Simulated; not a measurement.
# Charge state −1 of Lu_Mg in MgO (Fm-3m)

One charge state (−1) of a substitutional impurity in MgO (Fm-3m), run in a cell of 54 host atoms with 1 Mg taken out and 1 Lu put in.

Main program and level: unnamed code; plane-wave PAW DFT, r2SCAN; relaxation and single points of a defect supercell at fixed charge in a uniform background.

## 1. Starting point

The cell holds 54 atoms: 26 Mg, 27 O and 1 Lu. Cell: a = 8.925 Å, b = 8.925 Å, c = 8.925 Å, α = 60.0°, β = 60.0°, γ = 60.0°. It derives from MgO (space group Fm-3m). Nearest the centre at fractional (0.667, 0.667, 0.333): Lu51 at 0.00 Å, O28 at 2.10 Å, O44 at 2.10 Å, O32 at 2.10 Å, O34 at 2.10 Å, O46 at 2.10 Å, O50 at 2.10 Å, Mg9 at 2.98 Å. The cell carries charge −1.

The host's dielectric constants go in as inputs: 3.24 for the electrons alone, 10.37 with the ions, from a response run on this crystal (DFPT, PBEsol) at that run's own cell.

The cell's shortest repeat is 8.9 Å.

## 2. Relaxation, r2SCAN

Each atom starts 0.05 Å or so off its site in a random direction: a symmetric start keeps its symmetry, and would miss off-centre moves and Jahn–Teller distortions. Forces are taken at one point at (¼, ¼, ¼). The cell holds 1 electron more than the neutral one, with a uniform background that keeps it neutral on the whole.

File qm1.relax/input.yaml:

```yaml
crystal:
  lattice:
    - [0.0, 6.31124291, 6.31124291]
    - [6.31124291, 0.0, 6.31124291]
    - [6.31124291, 6.31124291, 0.0]
  atoms:
    - { symbol: Mg, position: [0.0, 0.0, 0.0] }
    - { symbol: O, position: [0.16666667, 0.16666667, 0.16666667] }
    - { symbol: Mg, position: [0.0, 0.0, 0.33333333] }
    - { symbol: O, position: [0.16666667, 0.16666667, 0.5] }
    - { symbol: Mg, position: [0.0, 0.0, 0.66666667] }
    - { symbol: O, position: [0.16666667, 0.16666667, 0.83333333] }
    - { symbol: Mg, position: [0.0, 0.33333333, 0.0] }
    - { symbol: O, position: [0.16666667, 0.5, 0.16666667] }
    - { symbol: Mg, position: [0.0, 0.33333333, 0.33333333] }
    - { symbol: O, position: [0.16666667, 0.5, 0.5] }
    - { symbol: Mg, position: [0.0, 0.33333333, 0.66666667] }
    - { symbol: O, position: [0.16666667, 0.5, 0.83333333] }
    - { symbol: Mg, position: [0.0, 0.66666667, 0.0] }
    - { symbol: O, position: [0.16666667, 0.83333333, 0.16666667] }
    - { symbol: Mg, position: [0.0, 0.66666667, 0.33333333] }
    - { symbol: O, position: [0.16666667, 0.83333333, 0.5] }
    - { symbol: Mg, position: [0.0, 0.66666667, 0.66666667] }
    - { symbol: O, position: [0.16666667, 0.83333333, 0.83333333] }
    - { symbol: Mg, position: [0.33333333, 0.0, 0.0] }
    - { symbol: O, position: [0.5, 0.16666667, 0.16666667] }
    - { symbol: Mg, position: [0.33333333, 0.0, 0.33333333] }
    - { symbol: O, position: [0.5, 0.16666667, 0.5] }
    - { symbol: Mg, position: [0.33333333, 0.0, 0.66666667] }
    - { symbol: O, position: [0.5, 0.16666667, 0.83333333] }
    - { symbol: Mg, position: [0.33333333, 0.33333333, 0.0] }
    - { symbol: O, position: [0.5, 0.5, 0.16666667] }
    - { symbol: Mg, position: [0.33333333, 0.33333333, 0.33333333] }
    - { symbol: O, position: [0.5, 0.5, 0.5] }
    - { symbol: Mg, position: [0.33333333, 0.33333333, 0.66666667] }
    - { symbol: O, position: [0.5, 0.5, 0.83333333] }
    - { symbol: Mg, position: [0.33333333, 0.66666667, 0.0] }
    - { symbol: O, position: [0.5, 0.83333333, 0.16666667] }
    - { symbol: Mg, position: [0.33333333, 0.66666667, 0.33333333] }
    - { symbol: O, position: [0.5, 0.83333333, 0.5] }
    - { symbol: Mg, position: [0.33333333, 0.66666667, 0.66666667] }
    - { symbol: O, position: [0.5, 0.83333333, 0.83333333] }
    - { symbol: Mg, position: [0.66666667, 0.0, 0.0] }
    - { symbol: O, position: [0.83333333, 0.16666667, 0.16666667] }
    - { symbol: Mg, position: [0.66666667, 0.0, 0.33333333] }
    - { symbol: O, position: [0.83333333, 0.16666667, 0.5] }
    - { symbol: Mg, position: [0.66666667, 0.0, 0.66666667] }
    - { symbol: O, position: [0.83333333, 0.16666667, 0.83333333] }
    - { symbol: Mg, position: [0.66666667, 0.33333333, 0.0] }
    - { symbol: O, position: [0.83333333, 0.5, 0.16666667] }
    - { symbol: Mg, position: [0.66666667, 0.33333333, 0.33333333] }
    - { symbol: O, position: [0.83333333, 0.5, 0.5] }
    - { symbol: Mg, position: [0.66666667, 0.33333333, 0.66666667] }
    - { symbol: O, position: [0.83333333, 0.5, 0.83333333] }
    - { symbol: Mg, position: [0.66666667, 0.66666667, 0.0] }
    - { symbol: O, position: [0.83333333, 0.83333333, 0.16666667] }
    - { symbol: Lu, position: [0.66666667, 0.66666667, 0.33333333] }
    - { symbol: O, position: [0.83333333, 0.83333333, 0.5] }
    - { symbol: Mg, position: [0.66666667, 0.66666667, 0.66666667] }
    - { symbol: O, position: [0.83333333, 0.83333333, 0.83333333] }
  host:
    repeats: [3, 3, 3]
    atoms:
      - { symbol: Mg, position: [0.0, 0.0, 0.0] }
      - { symbol: O, position: [0.5, 0.5, 0.5] }
total_charge: -1
basis:
  ecutwfc: 500
  xc_grid: 2
hamiltonian:
  xc: r2scan
  pseudopotentials: { kind: paw, paw: { folder: soft_1 } }
kpoints:
  mp_grid: { grid: [1, 1, 1], shift: [0.25, 0.25, 0.25] }
scf:
  occupations: { method: fixed }
  max_iter: 100
output:
  forces: true
  charged_corrections:
    epsilon: 3.24
    static_epsilon: 10.37
    defect_position: [0.666667, 0.666667, 0.333333]
relax:
  f_tol: 0.02
  max_steps: 80
  random_displacement: { amplitude: 0.05, seed: 9732 }
checkpoint:
  write: "../qm1.relax.run"
  compress: false
  write_wavefunctions: true
  write_every: 100000
```

On the command line:

```bash
dft run input.yaml --threads 4 --pin off --max-ram 7536MiB --backend cpu --events-out ev --progress --plain --runs-dir out
```

Numbers of over 12 decimals in the logs are rounded to 6 here.

What it wrote:

```text
[... repeated set-up lines and file paths are left out, and long positions are rounded to six places ...]
Engine: dft, aarch64-unknown-linux-gnu
Pseudopotentials: kind: paw
Pseudopotential: Mg, paw, valence charge 10, recommended cutoff 500 eV (meta_gga), soft_1/Mg.paw
Pseudopotential: O, paw, valence charge 6, recommended cutoff 500 eV (meta_gga), soft_1/O.paw
Pseudopotential: Lu, paw, valence charge 25, recommended cutoff 500 eV (meta_gga), soft_1/Lu.paw
Functional definition: r2SCAN
  parameter k0 = 0.174
  parameter k1 = 0.065
  parameter a1 = 4.9479
  exchange = r2scan_x(k0 = k0, k1 = k1, a1 = a1)
  correlation = r2scan_c
Crystal: 54 atoms, lattice volume = 502.776 Å³
Basis set: ecut = 500 eV, 12675 PW (Γ), exchange–correlation on 144×144×144 points (8 copies of the dense FFT grid, shifted against one another)
Bands: 278, of which v1, the nominal top of the filled ones, is band 224 counted from 1 (223 counted from 0)
Symmetry: 1 space group operations
k-points: 1
Non-local potential: Mg, projectors of the file, l = 0: 3, l = 1: 2, l = 2: 1
Non-local potential: O, projectors of the file, l = 0: 2, l = 1: 2, l = 2: 1
Non-local potential: Lu, projectors of the file, l = 0: 3, l = 1: 2, l = 2: 2, l = 3: 3
PAW form: soft (Blöchl's): semilocal exchange-correlation on the pseudo side does not see the compensation charge
PAW frozen core: Mg, regenerated for the run's functional (the file was generated under x = pbe(κ = 0.804, μ = 0.219515), c = pbe(β = 0.066725))
PAW frozen core: O, regenerated for the run's functional (the file was generated under x = pbe(κ = 0.804, μ = 0.219515), c = pbe(β = 0.066725))
PAW frozen core: Lu, regenerated for the run's functional (the file was generated under x = pbe(κ = 0.804, μ = 0.219515), c = pbe(β = 0.066725))
PAW one-centre angular grid: Mg, 302 points (default); XC on 224 Gauss nodes
PAW one-centre angular grid: O, 302 points (default); XC on 160 Gauss nodes
PAW one-centre angular grid: Lu, 974 points (default); XC on 160 Gauss nodes
Initial density: superposition of atomic densities (chi_scale 0.1, normalization cell, long waves kept (reshape's long-wave potential 0.21 eV rms))
Initial wavefunctions: pseudopotential atomic-orbital guess
Functional: x = r2scan, c = r2scan; τ floored in thin density (d = 2e-4 eV/Å³)
SCF iter   1: F=—  HF=-80250.441629 eV  |F-HF|=—  |Δ(HF+E_count)|=         —  Δρ=9.11e-2  dr2=5.71e1  dr2_τ=3.41e0  ethr=3.10e-3  ⟨swp⟩=4.0  Hψ=799  notcnv=0  defer=51
preconditioner: auto → Resta (q_TF=auto, 2.676 Å⁻¹)  ε∞=3.2  [insulator: Δε(μ)=0.099 eV  Ē_g=16.838 eV  n_scr=168 (ndim 8)  ℏωp=25.2 eV  f_vac=0.000  ε∞_Penn≈3.2]
SCF iter   2: F=—  HF=-80250.983025 eV  |F-HF|=—  |Δ(HF+E_count)|=   5.41e-1  Δρ=3.87e-2  dr2=5.38e0  dr2_τ=1.15e0  ethr=3.10e-3  ⟨swp⟩=4.0  Hψ=508  notcnv=0  defer=51
SCF iter   3: F=—  HF=-80252.433855 eV  |F-HF|=—  |Δ(HF+E_count)|=    1.45e0  Δρ=2.50e-2  dr2=1.95e0  dr2_τ=1.37e-1  ethr=1.20e-3  ⟨swp⟩=3.0  Hψ=590  notcnv=0  defer=51
SCF iter   4: F=—  HF=-80252.747792 eV  |F-HF|=—  |Δ(HF+E_count)|=   3.14e-1  Δρ=1.27e-2  dr2=4.89e-1  dr2_τ=6.55e-2  ethr=4.36e-4  ⟨swp⟩=5.0  Hψ=584  notcnv=0  defer=51
SCF iter   5: F=—  HF=-80253.159700 eV  |F-HF|=—  |Δ(HF+E_count)|=   4.12e-1  Δρ=3.70e-3  dr2=5.13e-2  dr2_τ=4.08e-3  ethr=1.09e-4  ⟨swp⟩=2.0  Hψ=429  notcnv=0  defer=51
SCF iter   6: F=—  HF=-80253.187638 eV  |F-HF|=—  |Δ(HF+E_count)|=   2.79e-2  Δρ=1.05e-3  dr2=4.06e-3  dr2_τ=6.04e-4  ethr=1.15e-5  ⟨swp⟩=3.0  Hψ=430  notcnv=0  defer=52
SCF iter   7: F=—  HF=-80253.188605 eV  |F-HF|=—  |Δ(HF+E_count)|=   9.67e-4  Δρ=2.81e-4  dr2=3.53e-4  dr2_τ=3.40e-5  ethr=9.06e-7  ⟨swp⟩=2.0  Hψ=478  notcnv=0  defer=52
SCF iter   8: F=—  HF=-80253.188842 eV  |F-HF|=—  |Δ(HF+E_count)|=   2.37e-4  Δρ=1.30e-4  dr2=6.06e-5  dr2_τ=4.72e-6  ethr=7.88e-8  ⟨swp⟩=2.0  Hψ=428  notcnv=0  defer=52
SCF iter   9: F=—  HF=-80253.188911 eV  |F-HF|=—  |Δ(HF+E_count)|=   6.88e-5  Δρ=7.90e-5  dr2=2.24e-5  dr2_τ=2.79e-6  ethr=1.35e-8  ⟨swp⟩=2.0  Hψ=426  notcnv=0  defer=52
SCF iter  10: F=-80253.188907 eV  HF=-80253.188907 eV  |F-HF|=5.91e-7  |Δ(HF+E_count)|=   4.38e-6  Δρ=1.54e-5  dr2=6.92e-7  dr2_τ=7.76e-8  ethr=2.23e-9  ⟨swp⟩=4.0  Hψ=845  notcnv=0
SCF 1 converged in 10 iterations: F = -80253.188907 eV  dr2 = 6.92e-7
  greatest PAW one-centre occupation: 1.000 electrons in one spin orbital (limit 2), on the Mg atom at site 42 (counted from 0), in its partial waves of l = 0
relax step   1: F+E_penalty+E_count = -80253.18890711 eV  Δ(F+E_penalty+E_count) = +0.000e0 eV  max|allowed force component| = 1.587e0 eV/Å  Δτ_max = 0.0000 Å  (10 SCF iters, dr2 threshold 1.00e-5 eV, accepted)
[... the SCF cycles and remarks between the steps are left out from here to the last step ...]
relax step   2: F+E_penalty+E_count = -80254.28974961 eV  Δ(F+E_penalty+E_count) = -1.101e0 eV  max|allowed force component| = 6.366e-1 eV/Å  Δτ_max = 0.0815 Å  (6 SCF iters, dr2 threshold 1.00e-4 eV, accepted)
relax step   3: F+E_penalty+E_count = -80254.62687703 eV  Δ(F+E_penalty+E_count) = -3.371e-1 eV  max|allowed force component| = 5.605e-2 eV/Å  Δτ_max = 0.0514 Å  (7 SCF iters, dr2 threshold 2.53e-5 eV, accepted)
SCF iter   1: F=—  HF=-80254.628015 eV  |F-HF|=—  |Δ(HF+E_count)|=         —  Δρ=4.43e-4  dr2=7.73e-4  dr2_τ=1.09e-2  ethr=2.27e-6  ⟨swp⟩=5.0  Hψ=508  notcnv=0  defer=51
SCF iter   2: F=—  HF=-80254.627983 eV  |F-HF|=—  |Δ(HF+E_count)|=   3.20e-5  Δρ=2.34e-4  dr2=2.20e-4  dr2_τ=1.75e-5  ethr=1.72e-7  ⟨swp⟩=2.0  Hψ=421  notcnv=0  defer=51
SCF iter   3: F=—  HF=-80254.628015 eV  |F-HF|=—  |Δ(HF+E_count)|=   3.26e-5  Δρ=8.25e-5  dr2=2.16e-5  dr2_τ=3.86e-6  ethr=4.90e-8  ⟨swp⟩=2.0  Hψ=449  notcnv=0  defer=50
SCF iter   4: F=—  HF=-80254.628634 eV  |F-HF|=—  |Δ(HF+E_count)|=   6.19e-4  Δρ=3.58e-5  dr2=3.75e-6  dr2_τ=5.52e-7  ethr=4.81e-9  ⟨swp⟩=2.0  Hψ=426  notcnv=0  defer=50
SCF iter   5: F=—  HF=-80254.628634 eV  |F-HF|=—  |Δ(HF+E_count)|=   2.16e-7  Δρ=1.83e-5  dr2=9.23e-7  dr2_τ=7.49e-8  ethr=8.36e-10  ⟨swp⟩=2.0  Hψ=426  notcnv=0  defer=50
SCF iter   6: F=—  HF=-80254.628635 eV  |F-HF|=—  |Δ(HF+E_count)|=   6.33e-7  Δρ=6.82e-6  dr2=1.64e-7  dr2_τ=2.42e-8  ethr=2.06e-10  ⟨swp⟩=2.0  Hψ=426  notcnv=0  defer=50
SCF iter   7: F=-80254.628635 eV  HF=-80254.628635 eV  |F-HF|=4.41e-9  |Δ(HF+E_count)|=   1.32e-9  Δρ=1.51e-6  dr2=6.39e-9  dr2_τ=6.98e-10  ethr=2.23e-11  ⟨swp⟩=4.0  Hψ=849  notcnv=0
SCF 4 converged in 7 iterations: F = -80254.628635 eV  dr2 = 6.39e-9
relax step   4: F+E_penalty+E_count = -80254.62863490 eV  Δ(F+E_penalty+E_count) = -1.758e-3 eV  max|allowed force component| = 2.529e-3 eV/Å  Δτ_max = 0.0065 Å  (7 SCF iters, accepted)
NSCF: frozen V_eff on 1 k-points
the band table was solved once a step of the walk had ended and its energy, with any forces and stress, was formed, with the checks that follow a solve (1151 applications of the Hamiltonian). They found nothing against the state; [...]
iter 1 solved again at ethr=1.40e-12 eV; its pass at ethr=3.10e-3 eV (dr2=6.28e-9 eV) is discarded
SCF iter   1: F=—  HF=-80254.628635 eV  |F-HF|=—  |Δ(HF+E_count)|=         —  Δρ=1.51e-6  dr2=6.39e-9  dr2_τ=6.97e-10  ethr=1.40e-12  ⟨swp⟩=2.0  Hψ=970  notcnv=0
SCF iter   2: F=-80254.628635 eV  HF=-80254.628635 eV  |F-HF|=1.79e-9  |Δ(HF+E_count)|=   3.43e-9  Δρ=8.60e-7  dr2=2.40e-9  dr2_τ=2.15e-10  ethr=1.40e-12  ⟨swp⟩=3.0  Hψ=507  notcnv=0
SCF 5 converged in 2 iterations: F = -80254.628635 eV  dr2 = 2.40e-9
NSCF: frozen V_eff on 1 k-points
the band table was solved once a step of the walk had ended and its energy, with any forces and stress, was formed, with the checks that follow a solve (806 applications of the Hamiltonian). They found nothing against the state; [...]
SCF converged after 2 iterations
Free energy (F): -80254.628635 eV
Harris-Foulkes:  -80254.628635 eV  (|F-HF|=1.79e-9)
Internal energy: -80254.628635 eV  (E = F + TS)
E sigma→0 (E₀):  -80254.628635 eV
Fermi energy:    14.321430 eV
--- Per-component energies (eV) ---
  E_band       = -7935.000717
  E_kinetic    = 6994.209326
  E_local      = -51061.350130  (includes V_loc(G=0)·N_el)
  E_nonlocal   = 7146.394385
  E_hartree    = 17640.416296
  E_xc         = -2864.932293
  E_vxc        = -4117.123957  (∫ρ·V_xc dr)
  E_paw        = -19792.260517  (= ΣΔE_a)
  E_vpaw       = -2438.195122  (= ΣTr[D̂ρ^β])
  E_aug_tail   = 0.007489  (compensation charges beyond the density's cutoff)
  E_vtau       = 260.224898  (kinetic-family band-sum trace: ∫τ·v_τ [+ j·A + Jᵃ·Aᵃ] dr)
  E_ewald      = -38316.242474
  E_core_change = -0.870715  (= ΣΔE_core)
  E_smearing   = -0.000000  (= −TS)
  E_closure    = 0.000000  (closes the sum)
  E_deformation_potential = -19.028628  (in the stress; not in F)
  Σ components = -80254.628635   (vs F -80254.628635, Δ=0.00e0)
--- Forces (eV/Å), atoms counted from 1 ---
  atom   1  Mg    -0.00001716     0.00003441    -0.00110113
  atom   2  O      0.00028697     0.00022625    -0.00194497
  [... 25 atoms left out ...]
  atom  28  O     -0.00148136    -0.00157817     0.00092673
  [... 3 atoms left out ...]
  atom  32  O     -0.00188196     0.00119356    -0.00159066
  [... 1 atom left out ...]
  atom  34  O     -0.00099904     0.00160650     0.00133539
  atom  35  Mg    -0.00161641     0.00024870     0.00078459
  [... 8 atoms left out ...]
  atom  44  O      0.00115359    -0.00136807    -0.00132891
  [... 1 atom left out ...]
  atom  46  O      0.00117183    -0.00069160     0.00147462
  atom  47  Mg    -0.00001931    -0.00085423     0.00124326
  [... 2 atoms left out ...]
  atom  50  O      0.00153232     0.00164129    -0.00139355
  atom  51  Lu    -0.00002282     0.00034542     0.00002137
  [... 1 atom left out ...]
  atom  53  Mg     0.00130415     0.00062991     0.00193376
  [... 1 atom left out ...]
  max |Σ_I F_I| component: 1.20e-2 eV/Å
--- Charged-cell corrections in eV (Makov–Payne, q = -1.000 e, ε = 10.370) ---
  F (periodic)     = -80254.628635  (uncorrected; the corrections below are reported, never added to it)
  E_corr1          = +0.252188  (monopole, q²α_M/2εL)
  F Makov-Payne    = -80254.376447  (F + E_corr1; no measured alignment; for a localised charge, not one spread in a band: unchecked)
  no potential alignment in this run, which stands beside a crystal: run the host's input off dft write-host-input, and read the two finished runs by dft place-levels (neither reads a slab, a wire or a sheet, whose cell leaves a vacuum)
--- Band table (eV) ---
  k-point 0: bands = ["-66.6812", "-66.6795", "-66.6795", "-66.6789", [... 270 left out ...] "21.6957", "21.6957", "21.6982", "21.8959"]
--- Relaxed structure (4 steps of the walk, 4 accepted, 0 SCFs on fresh bases) ---
  F+E_penalty+E_count = -80254.62863490 eV   max|allowed force component| = 2.529e-3 eV/Å
  atoms:
    - { symbol: Mg, position: [0.001472, 0.000746, -0.001016] }
    - { symbol: O, position: [0.166652, 0.165949, 0.166535] }
    [... 25 atoms left out ...]
    - { symbol: O, position: [0.495438, 0.494747, 0.505645] }
    [... 3 atoms left out ...]
    - { symbol: O, position: [0.495422, 0.837840, 0.162556] }
    [... 1 atom left out ...]
    - { symbol: O, position: [0.494844, 0.837244, 0.505065] }
    - { symbol: Mg, position: [0.327035, 0.665984, 0.673482] }
    [... 8 atoms left out ...]
    - { symbol: O, position: [0.838513, 0.494742, 0.162565] }
    [... 1 atom left out ...]
    - { symbol: O, position: [0.837921, 0.494164, 0.505059] }
    - { symbol: Mg, position: [0.666684, 0.326336, 0.673456] }
    [... 2 atoms left out ...]
    - { symbol: O, position: [0.837942, 0.837250, 0.161965] }
    - { symbol: Lu, position: [0.666675, 0.666018, 0.333794] }
    [... 1 atom left out ...]
    - { symbol: Mg, position: [0.666605, 0.665893, 0.673408] }
    [... 1 atom left out ...]
```

Run time: 66 s. Hardware: 4 threads of Arm Neoverse V1, shared host; peak memory 1.6 GiB.

The steps of the relaxation:

```csv
step,energy less that of the first step (eV),largest force component (eV/Å)
1,0.0000,1.5870
2,-1.1008,0.6366
3,-1.4380,0.0560
4,-1.4397,0.0025
```

The atoms that moved most (Å, from the sites as typed, ahead of the random displacement, the mean shift of all atoms taken out):

```csv
atom,dx,dy,dz,length
O50,-0.004,-0.004,0.058,0.058
O32,0.004,-0.058,0.004,0.058
O34,0.058,-0.004,-0.004,0.058
O44,-0.058,0.004,0.004,0.058
O28,0.004,0.004,-0.058,0.058
O46,-0.004,0.058,-0.004,0.058
Mg37,0.000,-0.040,0.040,0.057
Mg21,0.040,-0.040,0.000,0.057
```

The largest force component ends at 0.0025 eV/Å, within the tolerance of 0.02 eV/Å. The energy fell by 1.44 eV, counted from the randomly displaced start.

Neighbours of Lu51 at the end:

```csv
atom,distance (Å)
O32,2.162
O34,2.162
O50,2.162
O44,2.162
O28,2.162
O46,2.162
Mg39,3.030
Mg49,3.030
Mg33,3.030
Mg15,3.030
Mg53,3.030
Mg45,3.030
Mg21,3.032
Mg37,3.032
Mg13,3.032
Mg35,3.032
```

(Continued in part 2 of 2.)

[Logs are printed without paths, hosts, clocks, repeated set-up lines and the standing remarks that a program may print on its own settings, such as how far it seeks lower states.]

[Hosts, paths, dates, database ids (printed as entryN), source tags and the programs' standing remarks are cut or masked in the printed files.]

[A defect's name tells the site on which it was built; relaxed atoms can leave that site.]

[For some hosts the program warned that the k-mesh of the response run may be too coarse for force constants and the static dielectric constant; such warnings are not shown here.]
